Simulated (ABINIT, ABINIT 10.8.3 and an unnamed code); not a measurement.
# Excitons of BaO (Fm-3m): kernels and approximations

Wanted: excitons and ε₂ of BaO (Fm-3m), with cost.

Program: ABINIT 10.8.3 and the unnamed code. Level of theory: PBE and many-body steps on it, plane waves. Results are calculated unless marked as measured.

The database entry behind the starting cell differs from later determinations by our own check (about 0.7 % short), so it need not match the best structure at ambient conditions.

**1. Starting point**

It takes space group Fm-3m (No. 225, cubic). The conventional cell has a = 5.500 Å, b = 5.500 Å, c = 5.500 Å, α = 90.00°, β = 90.00°, γ = 90.00°. Nearest to Ba lie 6 O at 2.75 Å. Nearest to O lie 6 Ba at 2.75 Å. Farther neighbours and most contacts between anions are not listed.

As a file:

```cif
data_structure
_symmetry_space_group_name_H-M 'P 1'
_symmetry_Int_Tables_number 1
_cell_length_a 3.8891
_cell_length_b 3.8891
_cell_length_c 3.8891
_cell_angle_alpha 60.000
_cell_angle_beta 60.000
_cell_angle_gamma 60.000
_cell_volume 41.59
loop_
_atom_site_label
_atom_site_type_symbol
_atom_site_fract_x
_atom_site_fract_y
_atom_site_fract_z
_atom_site_occupancy
Ba1 Ba 0.00000 0.00000 0.00000 1
O2 O 0.50000 0.50000 0.50000 1
```

The cell and positions come from the Crystallography Open Database and are kept as given unless a step says otherwise. Spin-orbit coupling is left out unless a step names it.

**2. Empty states on the mesh, 6×6×6 mesh, 128 bands**

This step: ABINIT 10.8.3; DFT, PBE, plane waves, norm-conserving pseudopotentials.

The sums over transitions need many empty states on a uniform mesh; this step solves for them.

Contents of run.abi:

```
acell 3*1.0 Angstrom
rprim 
  -0.000000000000 2.750000000000 2.750000000000
  2.750000000000 -0.000000000000 2.750000000000
  2.750000000000 2.750000000000 -0.000000000000
ntypat 2
znucl 56 8
natom 2
typat 1 2
xred 
  0.000000000000 0.000000000000 0.000000000000
  0.500000000000 0.500000000000 0.500000000000
pp_dirpath "pseudos"
pseudos "Ba.upf, O.upf"
ecut 36
ngkpt 6 6 6
nshiftk 1
shiftk 0 0 0
kptopt 1
chksymbreak 0
irdden 1
istwfk *1
nband 128
prtvol 0
optdriver 6
gwr_task "HDIAGO"
paral_kgb 0
occopt 1
indata_prefix "in"
outdata_prefix "out"
tmpdata_prefix "tmp"
```

Started as:

```console
> OMP_NUM_THREADS=1 mpirun -n 4 abinit run.abi > log
```

Numbers of over 12 decimals in the logs are rounded to 6 here.

The program printed:

```text
.Version 10.8.3 of ABINIT. v10.8.2 released Aug 2026.

 Symmetries : space group Fm -3 m (#225); Bravais cF (face-center cubic)
[... echo of the input left out ...]
== DATASET  1 ==================================================================
-   mpi_nproc: 4, omp_nthreads: 1 (-1 if OMP is not activated)

--- !DatasetInfo
iteration_state: {dtset: 1, }
dimensions: {natom: 2, nkpt: 16, mband: 128, nsppol: 1, nspinor: 1, nspden: 1, mpw: 2914, }
cutoff_energies: {ecut:  36.0, pawecutdg:  -1.0, }
[...]
Direct band gap semiconductor
 Fundamental gap:     1.938 (eV)
   VBM:     5.775 (eV) at k: [ 5.0000E-01,  5.0000E-01,  0.0000E+00]
   CBM:     7.713 (eV) at k: [ 5.0000E-01,  5.0000E-01,  0.0000E+00]
 Direct gap:         1.938 (eV) at k: [ 5.0000E-01,  5.0000E-01,  0.0000E+00]

== END DATASET(S) ==============================================================
================================================================================

 -outvars: echo values of variables after computation  --------
           etotal      0.0000000000E+00
            nband         128
             nkpt          16
          spgroup         225
 [... the other variables as echoed above ...]

 Calculation completed.
```

This step gave:

- gap: 1.938 eV
- k of the valence top: 0.5, 0.5, 0
- k of the conduction bottom: 0.5, 0.5, 0
- least direct gap: 1.938 eV
- k points computed: 16
- lowest point of the top converged band, above the valence top: 100.9182 eV

On this mesh the gap is 1.938 eV.

The density comes from a self-consistent run that is not shown.

**3. Screening, 6×6×6 mesh, 120 bands, screening to 179.6 eV**

The RPA dielectric matrix is built and inverted for each q.

This step: RPA screening on PBE, plane waves, norm-conserving pseudopotentials.

run.abi: that of step 2 with these lines changed.

```diff
@@ -20,10 +20,11 @@
 chksymbreak 0
-irdden 1
 istwfk *1
-nband 128
-prtvol 0
-optdriver 6
-gwr_task "HDIAGO"
-paral_kgb 0
 occopt 1
+irdwfk 1
+optdriver 3
+nband 120
+ecuteps 6.6
+inclvkb 2
+awtr 1
+symchi 1
 indata_prefix "in"
```

The program printed:

```text
.Version 10.8.3 of ABINIT. v10.8.2 released Aug 2026.

 Symmetries : space group Fm -3 m (#225); Bravais cF (face-center cubic)
[... echo of the input left out ...]
== DATASET  1 ==================================================================
-   mpi_nproc: 4, omp_nthreads: 1 (-1 if OMP is not activated)

--- !DatasetInfo
iteration_state: {dtset: 1, }
dimensions: {natom: 2, nkpt: 16, mband: 120, nsppol: 1, nspinor: 1, nspden: 1, mpw: 2914, }
cutoff_energies: {ecut:  36.0, pawecutdg:  -1.0, }
[...]
--------------------------------------------------------------------------------
[... chi0 elements left out ...]
 For q-point:  0.000010 0.000020 0.000030
  dielectric constant =   4.0145
  dielectric constant without local fields =   4.4929

  Average fulfillment of the sum rule on Im[epsilon] for q-point    1 :     84.74  [%]
[... wings left out ...]
  q-point number  2        q = ( 0.166667, 0.000000, 0.000000) [r.l.u.]
--------------------------------------------------------------------------------
[... chi0 elements left out ...]
  Average fulfillment of the sum rule on Im[epsilon] for q-point    2 :     97.61  [%]

 [... 14 further q-points ...]
```

This step gave:

```yaml
eps_infinity_with_local_fields_on_this_mesh_along_the_program_s_q_direction: 4.014
the_same_without_local_fields: 4.493
plasma_frequency: 23.03 eV
plane_waves_in_the_screening_matrix: 259
```

Local fields lower ε∞ by 11 %.

**4. Self-energy, 6×6×6 mesh, 120 bands, screening to 179.6 eV**

The self-energy is evaluated for the states that the input lists, and the levels follow from it, in one-shot runs by the linearised quasiparticle equation.

This step: G0W0 on PBE, plane waves, norm-conserving pseudopotentials.

run.abi: that of step 3 with these lines changed.

```diff
@@ -23,8 +23,17 @@
 irdwfk 1
-optdriver 3
+optdriver 4
 nband 120
+gwcalctyp 0
+ecutsigx 36
+symsigma 1
+nkptgw 2
+kptgw 
+  0.5000000000 0.5000000000 0.0000000000
+  0.0000000000 0.0000000000 0.0000000000
+bdgw 
+  6 10
+  6 12
 ecuteps 6.6
-inclvkb 2
-awtr 1
-symchi 1
+irdscr 1
+ppmodel 1
 indata_prefix "in"
```

The program printed:

```text
.Version 10.8.3 of ABINIT. v10.8.2 released Aug 2026.

 Symmetries : space group Fm -3 m (#225); Bravais cF (face-center cubic)
[... echo of the input left out ...]
== DATASET  1 ==================================================================
-   mpi_nproc: 4, omp_nthreads: 1 (-1 if OMP is not activated)

--- !DatasetInfo
iteration_state: {dtset: 1, }
dimensions: {natom: 2, nkpt: 16, mband: 120, nsppol: 1, nspinor: 1, nspden: 1, mpw: 2914, }
cutoff_energies: {ecut:  36.0, pawecutdg:  -1.0, }
[...]
Band     E0 <VxcDFT>   SigX SigC(E0)      Z dSigC/dE  Sig(E)    E-E0       E
[...]
11  10.476  -9.827  -4.987  -4.052   0.841  -0.189  -9.164   0.662  11.138
       12  10.476  -9.827  -4.987  -4.052   0.841  -0.189  -9.164   0.662  11.138

== END DATASET(S) ==============================================================
================================================================================

 -outvars: echo values of variables after computation  --------
           etotal      0.0000000000E+00
            nband         120
             nkpt          16
          spgroup         225
 [... the other variables as echoed above ...]

 Calculation completed.
```

This step gave:

| Property | Result |
| --- | --- |
| G0W0 gap on the points computed | 2.909 eV |
| starting gap on the mesh | 1.938 eV |
| k of the valence top | 0.5, 0.5, 0 |
| k of the conduction bottom | 0.5, 0.5, 0 |
| least direct G0W0 gap on the computed points | 2.909 eV |

The gap on the mesh goes from 1.94 eV to 2.91 eV, a correction of +0.97 eV.

The gap opens by 0.971 eV; the next steps shift the empty bands rigidly by 0.971 eV.

**5. RPA with local fields (no direct term)**

Optical absorption needs the electron-hole interaction, solved here in a basis of vertical transitions on the mesh.

This step: Bethe-Salpeter equation on PBE with a scissors shift, plane waves, norm-conserving pseudopotentials.

run.abi: that of step 4 with these lines changed.

```diff
@@ -23,17 +23,19 @@
 irdwfk 1
-optdriver 4
-nband 120
-gwcalctyp 0
-ecutsigx 36
-symsigma 1
-nkptgw 2
-kptgw 
-  0.5000000000 0.5000000000 0.0000000000
-  0.0000000000 0.0000000000 0.0000000000
-bdgw 
-  6 10
-  6 12
-ecuteps 6.6
+optdriver 99
+bs_calctype 1
+mbpt_sciss 0.971 eV
+bs_loband 6
+nband 11
+bs_exchange_term 1
+bs_coulomb_term 0
+bs_coupling 0
+bs_algorithm 2
+bs_freq_mesh 0 9 0.05 eV
+zcut 0.15 eV
+ecuteps 4
+ecutwfn 18
+inclvkb 2
 irdscr 1
-ppmodel 1
+bs_haydock_niter 300
+bs_haydock_tol -0.02 0
 indata_prefix "in"
```

The program printed:

```text
.Version 10.8.3 of ABINIT. v10.8.2 released Aug 2026.

 Symmetries : space group Fm -3 m (#225); Bravais cF (face-center cubic)
[... echo of the input left out ...]
== DATASET  1 ==================================================================
-   mpi_nproc: 4, omp_nthreads: 1 (-1 if OMP is not activated)

--- !DatasetInfo
iteration_state: {dtset: 1, }
dimensions: {natom: 2, nkpt: 16, mband: 11, nsppol: 1, nspinor: 1, nspden: 1, mpw: 1034, }
cutoff_energies: {ecut:  18.0, pawecutdg:  -1.0, }
electrons: {nelect:   1.60000000E+01, charge:   0.00000000E+00, occopt:   1.00000000E+00, tsmear:   1.00000000E-02, }

 Exciton: Calculation of dielectric properties by solving the Bethe-Salpeter equation
 in frequency domain and reciprocal space on a transitions basis set.
 Based on a program developed by L. Reining, V. Olevano, F. Sottile,
 S. Albrecht, and G. Onida. Incorporated in ABINIT by M. Giantomassi.

.Using double precision arithmetic ; gwpc =  8

[... cell and pseudopotentials left out ...]
--------------------------------------------------------------------------------

 ==== K-mesh for the wavefunctions ====
 Number of points in the irreducible wedge :    16
[... list of points left out ...]
 Together with 48 symmetry operations and time-reversal symmetry
 yields   216 points in the full Brillouin Zone.

 ==== Q-mesh for the screening function ====
 Number of points in the irreducible wedge :    16
[... list of points left out ...]
 Together with 48 symmetry operations and time-reversal symmetry
 yields   216 points in the full Brillouin Zone.

 vcoul_init : cutoff-mode = AUXILIARY_FUNCTION
 q-points for optical limit:   1
     1)      0.000010    0.000020    0.000030
 setmesh: FFT mesh size selected  =    24x   24x   24
          total number of points  =        13824

 ==== Fundamental parameters for the solution of the Bethe-Salpeter equation: ====
 Algorithm: Haydock technique.
 Dimension of the v, W matrices,  npweps  = 113
 Cutoff for the wavefunctions,    npwwfn  = 965
 Number of k-points in the IBZ,   nkibz   = 16
 Highest empty band included,     nband   = 11
 === Spin UP ===
 Number of resonant transitions          1944
 Lowest occupied state                   6
 Highest occupied state                  8
 Lowest unoccupied state                 9
 Highest unoccupied state                11
 Minimum frequency [eV]           Emin    =   0.00
 Maximum frequency [eV]           Emax    =   9.00
 Frequency step [eV]              dE      =   0.05
 Lorentzian broadening [eV]       eta     =   0.15
 RPA L0 with KS energies and KS wavefunctions
 Scissors operator energy [eV] =          0.97
 Local fields effects (v term) included
 Excitonic effects (W term) excluded
 Resonant-only calculation (Hermitian case)

 Calculating epsilon_Macro(q-->0,w), along the following directions:
 q = (  0.955039  0.000000  0.000000) [r.l.u.]
 q = (  0.000000  0.955039  0.000000) [r.l.u.]
 q = (  0.000000  0.000000  0.955039) [r.l.u.]
 q = (  0.000000  0.827088  0.827088) [r.l.u.]
 q = (  0.827088  0.000000  0.827088) [r.l.u.]
 q = (  0.827088  0.827088  0.000000) [r.l.u.]
 Number of electrons calculated from density =   15.9908; Expected =   16.0000
 average of density, n =  0.056970
 r_s =    1.6122
 omega_plasma =   23.0239 [eV]

. Writing resonant excitonic Hamiltonian on file out_BSR; file size=   0.03 [Gb].
 Writing KS-RPA macroscopic dielectric function without local fields to file: out_RPA_NLF_MDF
 Writing GW-RPA macroscopic dielectric function without local fields to file: out_GW_NLF_MDF
 >>> Haydock algorithm converged twice within haydock_tol=  -2.00E-02 after less than 100 iterations.
 >>> Haydock algorithm converged twice within haydock_tol=  -2.00E-02 after less than 100 iterations.
 >>> Haydock algorithm converged twice within haydock_tol=  -2.00E-02 after less than 100 iterations.
 >>> Haydock algorithm converged twice within haydock_tol=  -2.00E-02 after less than 100 iterations.
 >>> Haydock algorithm converged twice within haydock_tol=  -2.00E-02 after less than 100 iterations.
 >>> Haydock algorithm converged twice within haydock_tol=  -2.00E-02 after less than 100 iterations.
 Writing EXC Macroscopic dielectric function to file: out_EXC_MDF

 Macroscopic dielectric function:
 omega [eV] <KS_RPA_nlf>  <GW_RPA_nlf>  <BSE>
   0.0000   2.8328   0.0000   2.5491   0.0000   2.5158   0.0000
   0.0500   2.8331   0.0012   2.5492   0.0006   2.5159   0.0006
   0.1000   2.8337   0.0025   2.5496   0.0013   2.5161   0.0012
   0.1500   2.8347   0.0037   2.5501   0.0019   2.5166   0.0018
   0.2000   2.8361   0.0050   2.5508   0.0025   2.5173   0.0024
   0.2500   2.8380   0.0062   2.5518   0.0032   2.5182   0.0030
   0.3000   2.8402   0.0075   2.5529   0.0038   2.5193   0.0036
   0.3500   2.8429   0.0088   2.5543   0.0044   2.5206   0.0042
   0.4000   2.8460   0.0101   2.5559   0.0051   2.5221   0.0048
   0.4500   2.8496   0.0115   2.5577   0.0058   2.5238   0.0054

== END DATASET(S) ==============================================================
================================================================================

 -outvars: echo values of variables after computation  --------
           etotal      0.0000000000E+00
            nband          11
             nkpt          16
          spgroup         225
 [... the other variables as echoed above ...]

 Calculation completed.
```

Numbers from this step:

- direct gap of the transition levels: 2.909 eV
- transitions in the window: 1944

The ε₂ has structure finer than the step of the table below, so its rows give means over 0.25 eV, whole bins alone (the curve runs from 0 to 9 eV). Peaks (eV: height): BSE 4.300: 1.36, 5.350: 1.93, 6.100: 2.48, 7.550: 4.98, 8.650: 5.60; no electron-hole interaction 4.300: 1.51, 5.300: 2.03, 6.100: 2.71, 7.500: 5.24, 8.100: 4.66, 8.650: 5.25; Kohn-Sham, no shift 3.300: 1.51, 4.350: 2.02, 5.100: 2.69, 6.550: 5.30, 7.100: 4.67, 7.650: 5.21.

Mean over the three Cartesian directions of q; broadening 0.15 eV; transition window only. Limits: finite bands, cutoff and mesh; no spin-orbit coupling. The ε₂ by photon energy; means over each step:

```
photon energy (eV)      BSE  no electron-hole interaction  Kohn-Sham, no shift
              0.25    0.003                       0.00318              0.00624
              0.50  0.00604                       0.00644               0.0129
              0.75  0.00932                       0.00994               0.0207
              1.00   0.0129                        0.0138               0.0305
              1.25   0.0170                        0.0182               0.0446
              1.50   0.0220                        0.0235               0.0688
              1.75   0.0282                        0.0303                0.128
              2.00   0.0367                        0.0394                0.373
              2.25   0.0494                        0.0534                0.511
              2.50   0.0728                        0.0790                0.465
              2.75    0.134                         0.147                0.829
              3.00    0.388                         0.426                0.618
              3.25    0.450                         0.487                 1.25
              3.50    0.458                         0.513                0.942
              3.75    0.746                         0.819                0.590
              4.00    0.568                         0.646                 1.19
              4.25     1.15                          1.31                 1.89
              4.50    0.825                         0.858                 1.45
              4.75    0.550                         0.612                 1.33
              5.00     1.12                          1.30                 2.35
              5.25     1.76                          1.91                 2.21
              5.50     1.36                          1.36                 2.05
              5.75     1.33                          1.43                 2.46
              6.00     2.23                          2.43                 3.30
              6.25     1.96                          2.13                 4.02
              6.50     1.86                          2.10                 4.78
              6.75     2.26                          2.52                 4.03
              7.00     3.03                          3.40                 4.37
              7.25     3.68                          4.09                 4.48
              7.50     4.52                          4.84                 4.29
              7.75     3.72                          3.96                 4.67
              8.00     4.04                          4.45                 3.80
              8.25     4.55                          4.42                 2.66
              8.50     4.60                          4.40                 1.47
              8.75     4.98                          4.51                0.861
```

**6. Dielectric constant by perturbation theory**

This step: unnamed code; DFT, PBE, linear response to an electric field, plane waves, PAW.

The response to a uniform field gives ε∞, a yardstick for the screening that GW builds on its mesh.

Contents of input.yaml:

```yaml
crystal:
  lattice:
    - [0.0, 2.75, 2.75]
    - [2.75, 0.0, 2.75]
    - [2.75, 2.75, 0.0]
  atoms:
    - { symbol: Ba, position: [0.0, 0.0, 0.0] }
    - { symbol: O, position: [0.5, 0.5, 0.5] }
kpoints:
  mp_grid: { grid: [6, 6, 6] }
hamiltonian:
  xc: pbe
scf:
  occupations: { method: fixed }
dielectric: {}
```

Started as:

```console
> dft run input.yaml --threads 4 --pin off --max-ram 14745MiB --backend cpu --events-out ev --progress --plain --runs-dir out
```

The program printed:

```text
Engine: dft, aarch64-unknown-linux-gnu
Pseudopotentials: kind: paw
Pseudopotential: Ba, paw, valence charge 10, recommended cutoff 420 eV (normal), Ba.paw
Pseudopotential: O, paw, valence charge 6, recommended cutoff 420 eV (normal), O.paw
Functional definition: PBE
  parameter kappa = 0.804
  parameter beta = 0.066725
  exchange = pbe_x(kappa = kappa, mu = beta*pi^2/3)
  correlation = pbe_c(beta = beta)
[...]
site 0:
         2.76973    0.00000    0.00000
         0.00000    2.76973   -0.00000
         0.00000   -0.00000    2.76973
    site 1:
        -2.76973   -0.00000   -0.00000
        -0.00000   -2.76973    0.00000
        -0.00000    0.00000   -2.76973
  Z* charge neutrality: 3.447e-3 e pre-enforcement
  solved inside a basis spanned on kpoints, on 6×6×6 k-points, its susceptibility summed on 10×10×10: ε∞ is read to err by 1.2e-2, Z* by 1.3e-2 e (field_mesh: kpoints solves on kpoints); Z* is corrected for what the basis lacks
[key lines of the parts left out:]
SCF converged after 10 iterations
Free energy (F): -6519.530719 eV
Fermi energy:    8.883283 eV
```

Wall time 6 s (4 threads); peak memory 0.37 GiB; 20 s of CPU time.

The field response gives a mean ε∞ of 4.21, which the model screening below takes as its input.

[end of part 1 of 3]

[Paths, hosts, dates, memory and timing lines, banners, echoed tables and standing remarks are left out of the program output.]

[Logs are printed without paths, hosts, clocks, repeated set-up lines and the standing remarks that a program may print on its own settings, such as how far it seeks lower states.]

[Runs of the session that timed out or met a known fault of the program may be left out.]

[Hosts, paths, dates, database ids (printed as entryN), source tags and the programs' standing remarks are cut or masked in the printed files.]

[G0W0 gaps are taken among the corrected bands and points alone; a level outside them can change the order at an edge.]

[Where the unnamed code stands beside ABINIT at settings called matched, ABINIT's density can come from a denser mesh and the files from another edition; pairs whose starting gaps differed by over 0.03 eV were left out, so agreement reads better than it is.]
